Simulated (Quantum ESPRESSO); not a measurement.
# Bands by layer and vacuum level of bilayer H-MoS2, part 4 of 10

Aim: the bands that angle-resolved photoemission would see on bilayer H-MoS2, and the vacuum level.

What experiments report for this system:
- Band energy, shift of valence band maximum towards Fermi level from monolayer to bilayer: 0.15 eV (spatially resolved valence-band photoemission (XPEEM); APCVD-grown islands on graphite; 20 K; Difference between two island locations on HOPG, from angle-integrated spectra relative to Fermi level; measurement temperature not shown in the passage). “Inter-Layer Coupling Induced Valence Band Edge Shift in Mono- to Few-Layer MoS2”, 2017, pmc:5233980.
- Band energy, upper valence subband at Gamma (VB maximum), binding energy against Fermi level (approximate): 1.3 eV (ARPES; MBE-grown, nominal 1.4 ML, bilayer growth on graphene/Ir(111); 20 K; Mixed-thickness sample (1.4 ML total coverage); relative to the substrate-dependent Fermi level). “Narrow photoluminescence peak of epitaxial MoS2 on graphene/Ir(111)”, 2018, arxiv:1809.01886.
- Band energy, splitting of the two upper valence bands at Gamma (interlayer coupling of S pz): 720 meV (static ARPES, 80 eV photons; epitaxial bilayer on Ag(111); 70 K; Bilayer supported on metallic Ag(111), not freestanding). “Momentum-resolved linear dichroism in bilayer MoS2”, 2019, arxiv:1910.01848.

Quantum ESPRESSO 7.5; DFT, PBE, plane waves, ultrasoft GBRV pseudopotentials, scalar-relativistic.

So far, gap on the k-mesh (eV): step 2 (the crystal that the slab is cut from: self-consistent run) 0.888.

### 5. Relaxation

System of this step: MoS2. The cell holds 6 atoms: 4 S and 2 Mo. Its edges and angles: a = 3.169 Å, b = 3.169 Å, c = 24.292 Å, α = 90.0°, β = 90.0°, γ = 120.0°. It derives from MoS2. How the cell was made: sheets cut from a layered crystal; 2 sheets. Regions: L1, 1 atom (1 S); L2, 1 atom (1 Mo); L3, 1 atom (1 S); rest, 3 atoms (2 S and 1 Mo). Vacuum lies along c.

The cut or typed positions aren't at rest, and spectra shift with geometry, so the relaxation comes first. A dispersion term is on, which sets the spacing of the sheets.

File relax.in:

```
&control
  calculation = 'vc-relax'
  prefix = 'pes'
  outdir = './tmp'
  pseudo_dir = './pp'
  tprnfor = .true.
  nstep = 45
  forc_conv_thr = 0.00117
/
&system
  ibrav = 0
  nat = 6
  ntyp = 2
  ecutwfc = 40.0
  ecutrho = 200.0
  occupations = 'smearing'
  nbnd = 34
  smearing = 'fd'
  degauss = 0.00147
  vdw_corr = 'dft-d3'
  dftd3_version = 4
/
&electrons
  conv_thr = 3.6e-08
  mixing_beta = 0.3
  electron_maxstep = 120
  mixing_mode = 'local-TF'
/
&ions
/
&cell
  cell_dofree = '2Dxy'
/
ATOMIC_SPECIES
S 32.0600 s_pbe_v1.4.uspp.F.UPF
Mo 95.9500 mo_pbe_v1.uspp.F.UPF
CELL_PARAMETERS angstrom
 3.169000000 0.000000000 0.000000000
 -1.584500000 2.744434505 0.000000000
 0.000000000 0.000000000 24.292296000
ATOMIC_POSITIONS crystal
S 0.333333333 0.666666667 0.691260143
Mo 0.666666667 0.333333333 0.626830333
S 0.333333333 0.666666667 0.562400524
S 0.666666667 0.333333333 0.437599476
Mo 0.333333333 0.666666667 0.373169667
S 0.666666667 0.333333333 0.308739857
K_POINTS automatic
12 12 1 0 0 0
```

Launch:

```console
$ OMP_NUM_THREADS=1 mpirun -n 4 pw.x -nk 4 -in relax.in > relax.out
```

What it wrote:

```text
[banner, memory and clock lines left out]
Program PWSCF v.7.5 starts

          URL

     Message from routine setup:
     using ibrav=0 with symmetry is DISCOURAGED, use correct ibrav instead

     G-vector sticks info

     bravais-lattice index     =            0
     lattice parameter (alat)  =       5.9885  a.u.
     unit-cell volume          =    1425.7398 (a.u.)^3
     number of atoms/cell      =            6
     number of atomic types    =            2
     number of electrons       =        52.00
     number of Kohn-Sham states=           34
     kinetic-energy cutoff     =      40.0000  Ry
     charge density cutoff     =     200.0000  Ry
     scf convergence threshold =      3.6E-08
     mixing beta               =       0.3000
     number of iterations used =            8  local-TF  mixing
     energy convergence thresh.=      1.0E-04
     force convergence thresh. =      1.2E-03
     press convergence thresh. =      5.0E-01
     Exchange-correlation= SLA  PW   PBE  PBE
                           (   1   4   3   4   0   0   0)
     nstep                     =           45

     celldm(1)=   5.988542  celldm(2)=   0.000000  celldm(3)=   0.000000
     celldm(4)=   0.000000  celldm(5)=   0.000000  celldm(6)=   0.000000

     crystal axes: (cart. coord. in units of alat)
               a(1) = (   1.000000   0.000000   0.000000 )
               a(2) = (  -0.500000   0.866025   0.000000 )
               a(3) = (   0.000000   0.000000   7.665603 )

     reciprocal axes: (cart. coord. in units 2 pi/alat)
               b(1) = (  1.000000  0.577350 -0.000000 )
               b(2) = (  0.000000  1.154701  0.000000 )
               b(3) = (  0.000000 -0.000000  0.130453 )

     PseudoPot. # 1 for S  read from file:
     ./pp/s_pbe_v1.4.uspp.F.UPF
     Pseudo is Ultrasoft + core correction, Zval =  6.0
     Generated by new atomic code, or converted to UPF format
     Using radial grid of  907 points,  6 beta functions with:
                l(1) =   0
                l(2) =   0
                l(3) =   1
                l(4) =   1
                l(5) =   2
                l(6) =   2
     Q(r) pseudized with  8 coefficients,  rinner =    1.300   1.300   1.300
                                                       1.300   1.300

     PseudoPot. # 2 for Mo read from file:
     ./pp/mo_pbe_v1.uspp.F.UPF
     Pseudo is Ultrasoft + core correction, Zval = 14.0
     Generated by new atomic code, or converted to UPF format
     Using radial grid of  889 points,  6 beta functions with:
                l(1) =   0
                l(2) =   0
                l(3) =   1
                l(4) =   1
                l(5) =   2
                l(6) =   2
     Q(r) pseudized with  6 coefficients,  rinner =    1.000   1.000   1.000
                                                       1.000   1.000

     atomic species   valence    mass     pseudopotential
     S                 6.00    32.06000     S ( 1.00)
     Mo               14.00    95.95000     Mo( 1.00)

     12 Sym. Ops., with inversion, found

   Cartesian axes

     site n.     atom                  positions (alat units)
         1        S      tau(   1) = (  -0.0000000   0.5773503   5.2989258  )
         2        Mo     tau(   2) = (   0.5000000   0.2886751   4.8050325  )
         3        S      tau(   3) = (  -0.0000000   0.5773503   4.3111392  )
         4        S      tau(   4) = (   0.5000000   0.2886751   3.3544639  )
         5        Mo     tau(   5) = (  -0.0000000   0.5773503   2.8605705  )
         6        S      tau(   6) = (   0.5000000   0.2886751   2.3666772  )

     DFT-D3 Dispersion Correction (3-body terms):
       Reference C6 values for interpolation:

         atom   Coordination number   C6
         S          0.000           268.01
         S          0.995           261.99
         S          1.990           251.62
         Mo         0.000          1691.79
         Mo         1.942          1004.01
         Mo        11.056           674.22

       Values used:

         atom   Coordination number  R0_AB[au]  C6      C8
         S          3.710            3.128    251.62  12327.25
         Mo        10.067            3.547    674.22  77634.20
         S          3.795            3.128    251.62  12327.25
         S          3.795            3.128    251.62  12327.25
         Mo        10.067            3.547    674.22  77634.20
         S          3.710            3.128    251.62  12327.25

         Molecular C6 ( Ry / a.u.^6 ) =     13294.63

     number of k points=    19  Fermi-Dirac smearing, width (Ry)=  0.0015
                       cart. coord. in units 2pi/alat
        k(    1) = (   0.0000000   0.0000000   0.0000000), wk =   0.0138889
        k(    2) = (   0.0000000   0.0962250   0.0000000), wk =   0.0833333
        k(    3) = (   0.0000000   0.1924501   0.0000000), wk =   0.0833333
        k(    4) = (   0.0000000   0.2886751   0.0000000), wk =   0.0833333
        k(    5) = (   0.0000000   0.3849002   0.0000000), wk =   0.0833333
        k(    6) = (   0.0000000   0.4811252   0.0000000), wk =   0.0833333
        k(    7) = (   0.0000000  -0.5773503   0.0000000), wk =   0.0416667
        k(    8) = (   0.0833333   0.1443376   0.0000000), wk =   0.0833333
        k(    9) = (   0.0833333   0.2405626   0.0000000), wk =   0.1666667
        k(   10) = (   0.0833333   0.3367877   0.0000000), wk =   0.1666667
        k(   11) = (   0.0833333   0.4330127   0.0000000), wk =   0.1666667
        k(   12) = (   0.0833333   0.5292377   0.0000000), wk =   0.1666667
        k(   13) = (   0.1666667   0.2886751   0.0000000), wk =   0.0833333
        k(   14) = (   0.1666667   0.3849002   0.0000000), wk =   0.1666667
        k(   15) = (   0.1666667   0.4811252   0.0000000), wk =   0.1666667
        k(   16) = (   0.1666667   0.5773503   0.0000000), wk =   0.0833333
[...]
Dense  grid:    68241 G-vectors     FFT dimensions: (  27,  27, 216)

     Smooth grid:    48473 G-vectors     FFT dimensions: (  25,  25, 192)

     Initial potential from superposition of free atoms

     starting charge      51.9977, renormalised to      52.0000

     negative rho (up, down):  2.839E-03 0.000E+00
     Starting wfcs are   42 randomized atomic wfcs

     per-process dynamical memory:    75.4 Mb

     Self-consistent Calculation

     iteration #  1     ecut=    40.00 Ry     beta= 0.30
     Davidson diagonalization with overlap
     ethr =  1.00E-02,  avg # of iterations =  2.1

     Threshold (ethr) on eigenvalues was too large:
     Diagonalizing with lowered threshold

     Davidson diagonalization with overlap
[...]
DFT-D3 Dispersion Correction (3-body terms):
       Reference C6 values for interpolation:

         atom   Coordination number   C6
         S          0.000           268.01
         S          0.995           261.99
         S          1.990           251.62
         Mo         0.000          1691.79
         Mo         1.942          1004.01
         Mo        11.056           674.22

       Values used:

         atom   Coordination number  R0_AB[au]  C6      C8
         S          3.756            3.128    251.62  12327.25
         Mo        10.203            3.547    674.22  77634.20
         S          3.844            3.128    251.62  12327.25
         S          3.844            3.128    251.62  12327.25
         Mo        10.203            3.547    674.22  77634.20
         S          3.756            3.128    251.62  12327.25

         Molecular C6 ( Ry / a.u.^6 ) =     13294.63

     number of k points=    19  Fermi-Dirac smearing, width (Ry)=  0.0015
                       cart. coord. in units 2pi/alat
[...]
k(   12) = (   0.0837949   0.5321691   0.0000000), wk =   0.1666667
        k(   13) = (   0.1675898   0.2902741   0.0000000), wk =   0.0833333
        k(   14) = (   0.1675898   0.3870321   0.0000000), wk =   0.1666667
        k(   15) = (   0.1675898   0.4837901   0.0000000), wk =   0.1666667
        k(   16) = (   0.1675898   0.5805481   0.0000000), wk =   0.0833333
        k(   17) = (   0.2513847   0.4354111   0.0000000), wk =   0.0833333
        k(   18) = (   0.2513847   0.5321691   0.0000000), wk =   0.1666667
        k(   19) = (   0.3351796   0.5805481   0.0000000), wk =   0.0277778

     Dense  grid:    67533 G-vectors     FFT dimensions: (  27,  27, 216)

     Smooth grid:    47927 G-vectors     FFT dimensions: (  24,  24, 192)

     Initial potential from superposition of free atoms

     starting charge      51.9977, renormalised to      52.0000

[...]
Starting wfcs are   42 randomized atomic wfcs

     per-process dynamical memory:    81.1 Mb

     Self-consistent Calculation

[...]
total energy              =    -375.61587205 Ry
[...]
iteration # 12     ecut=    40.00 Ry     beta= 0.30
     Davidson diagonalization with overlap
     ethr =  7.47E-08,  avg # of iterations =  2.0

[...]
total energy              =    -375.61587761 Ry
     estimated scf accuracy    <       0.00000281 Ry

     iteration # 13     ecut=    40.00 Ry     beta= 0.30
     Davidson diagonalization with overlap
     ethr =  5.39E-09,  avg # of iterations =  2.1

[...]
total energy              =    -375.61587831 Ry
     estimated scf accuracy    <       0.00000085 Ry

     iteration # 14     ecut=    40.00 Ry     beta= 0.30
     Davidson diagonalization with overlap
     ethr =  1.63E-09,  avg # of iterations =  2.0

     negative rho (up, down):  2.885E-03 0.000E+00

     total energy              =    -375.61587832 Ry
     estimated scf accuracy    <       0.00000018 Ry

     iteration # 15     ecut=    40.00 Ry     beta= 0.30
     Davidson diagonalization with overlap
     ethr =  3.39E-10,  avg # of iterations =  2.0

     negative rho (up, down):  2.881E-03 0.000E+00

     total energy              =    -375.61587839 Ry
     estimated scf accuracy    <       0.00000002 Ry

     iteration # 16     ecut=    40.00 Ry     beta= 0.30
     Davidson diagonalization with overlap
     ethr =  2.95E-11,  avg # of iterations =  3.3

     negative rho (up, down):  2.887E-03 0.000E+00

     total energy              =    -375.61587838 Ry
     estimated scf accuracy    <       0.00000003 Ry

     iteration # 17     ecut=    40.00 Ry     beta= 0.30
     Davidson diagonalization with overlap
     ethr =  2.95E-11,  avg # of iterations =  3.0

     negative rho (up, down):  2.886E-03 0.000E+00

     total energy              =    -375.61587839 Ry
     estimated scf accuracy    <          5.3E-09 Ry

     iteration # 18     ecut=    40.00 Ry     beta= 0.30
     Davidson diagonalization with overlap
     ethr =  1.01E-11,  avg # of iterations =  2.0

     negative rho (up, down):  2.886E-03 0.000E+00

     total energy              =    -375.61587839 Ry
     estimated scf accuracy    <          8.3E-10 Ry

     iteration # 19     ecut=    40.00 Ry     beta= 0.30
     Davidson diagonalization with overlap
     ethr =  1.59E-12,  avg # of iterations =  3.2

     negative rho (up, down):  2.887E-03 0.000E+00

     End of self-consistent calculation

[...]
k =-0.0000-0.5805 0.0000 (  6024 PWs)   bands (ev):

[...]
k = 0.0838 0.5322 0.0000 (  6045 PWs)   bands (ev):

[...]
6.5357   6.7989

          k = 0.1676 0.2903 0.0000 (  6016 PWs)   bands (ev):

[...]
6.5624   6.7998

          k = 0.1676 0.3870 0.0000 (  6039 PWs)   bands (ev):

[...]
6.7349   7.0778

          k = 0.1676 0.4838 0.0000 (  6055 PWs)   bands (ev):

[...]
6.7372   7.1237

          k = 0.1676 0.5805 0.0000 (  6054 PWs)   bands (ev):

[...]
6.7208   7.0867

          k = 0.2514 0.4354 0.0000 (  6060 PWs)   bands (ev):

[...]
6.9286   7.2855

          k = 0.2514 0.5322 0.0000 (  6073 PWs)   bands (ev):

   -58.4092 -58.4092 -32.7070 -32.7070 -32.5817 -32.5817 -32.5180 -32.5180
    -9.6591  -9.6122  -9.5667  -9.5456  -2.9985  -2.9227  -2.7297  -2.6349
    -1.5810  -1.3975  -1.0010  -0.8535  -0.7113  -0.5202   0.2779   0.5041
     2.1590   2.2424   4.3845   4.4444   5.2717   5.7043   5.7285   5.8631
     7.1105   7.3670

          k = 0.3352 0.5805 0.0000 (  6132 PWs)   bands (ev):

   -58.4078 -58.4078 -32.6761 -32.6761 -32.6298 -32.6298 -32.5152 -32.5152
    -9.5522  -9.5522  -9.5125  -9.5125  -3.1486  -3.0645  -2.2995  -2.2995
    -1.8023  -1.6711  -1.2194  -1.2194  -0.5431  -0.5431   0.2308   0.2308
     2.3495   2.4344   4.1832   4.1832   5.1542   5.6744   5.9993   5.9993
     7.3858   7.3858

     the Fermi energy is     3.4457 ev

!    total energy              =    -375.61587839 Ry
     estimated scf accuracy    <          8.3E-11 Ry
     smearing contrib. (-TS)   =      -0.00000000 Ry
     internal energy E=F+TS    =    -375.61587839 Ry

     The total energy is F=E-TS. E is the sum of the following terms:
     one-electron contribution =   -2535.22900932 Ry
     hartree contribution      =    1274.86348247 Ry
     xc contribution           =     -72.64643551 Ry
     ewald contribution        =     957.55308224 Ry
     DFT-D3 Dispersion         =      -0.15699828 Ry

     convergence has been achieved in  19 iterations

     negative rho (up, down):  2.887E-03 0.000E+00

     Forces acting on atoms (cartesian axes, Ry/au):

     atom    1 type  1   force =    -0.00000000   -0.00000000    0.00012660
     atom    2 type  2   force =    -0.00000000    0.00000000   -0.00026580
     atom    3 type  1   force =    -0.00000000   -0.00000000   -0.00055367
     atom    4 type  1   force =    -0.00000000    0.00000000    0.00055367
     atom    5 type  2   force =     0.00000000    0.00000000    0.00026580
     atom    6 type  1   force =     0.00000000    0.00000000   -0.00012660

     Total force =     0.000887     Total SCF correction =     0.000010

     Computing stress (Cartesian axis) and pressure

     negative rho (up, down):  2.887E-03 0.000E+00
          total   stress  (Ry/bohr**3)                   (kbar)     P=       -0.21
   0.00000202   0.00000000   0.00000000            0.30        0.00        0.00
   0.00000000   0.00000202   0.00000000            0.00        0.30        0.00
   0.00000000   0.00000000  -0.00000838            0.00        0.00       -1.23

     XML data file, charge density, pseudopotentials, collected wavefunctions

                                        0.00s GPU  (    1525 calls)

Note: The following floating-point exceptions are sign
```

The job ended after 88 s (4 MPI ranks of AMD EPYC 9R45, shared host; 5.9 min of CPU time).

Relaxation path:

```tsv
step	energy less that of the first step (eV)	largest force (eV/Å)	volume (Å³)
1	0.0000	0.0779	211.27
2	-0.0032	0.0239	210.64
3	-0.0050	0.0354	209.95
4	-0.0058	0.0556	209.29
5	-0.0060	0.0423	209.09
6	-0.0061	0.0143	208.95
7	-0.0052	0.0142	208.95
```

```tsv
cell as run	before	after	change
a (Å)	3.169	3.152	-0.6 %
b (Å)	3.169	3.152	-0.6 %
```

Numbers from this step:

| Quantity | Value |
| --- | --- |
| free energy | -5110.5144 eV |
| Fermi energy | 3.446 eV |
| pressure | -0.02100 GPa |
| gap on the k-mesh | 1.298 eV |

The relaxation ends with a largest force of 0.014 eV/Å.

(Part 4 of 10 ends here.)

[Logs are printed without paths, hosts, clocks, repeated set-up lines and the standing remarks that a program may print on its own settings, such as how far it seeks lower states.]

[Hosts, paths, dates, database ids (printed as entryN), source tags and the programs' standing remarks are cut or masked in the printed files.]

[Maps of the electrostatic potential energy from the unnamed code leave out the sawtooth potential of an applied field or a dipole correction, so their vacuum need not be flat; work functions include it.]
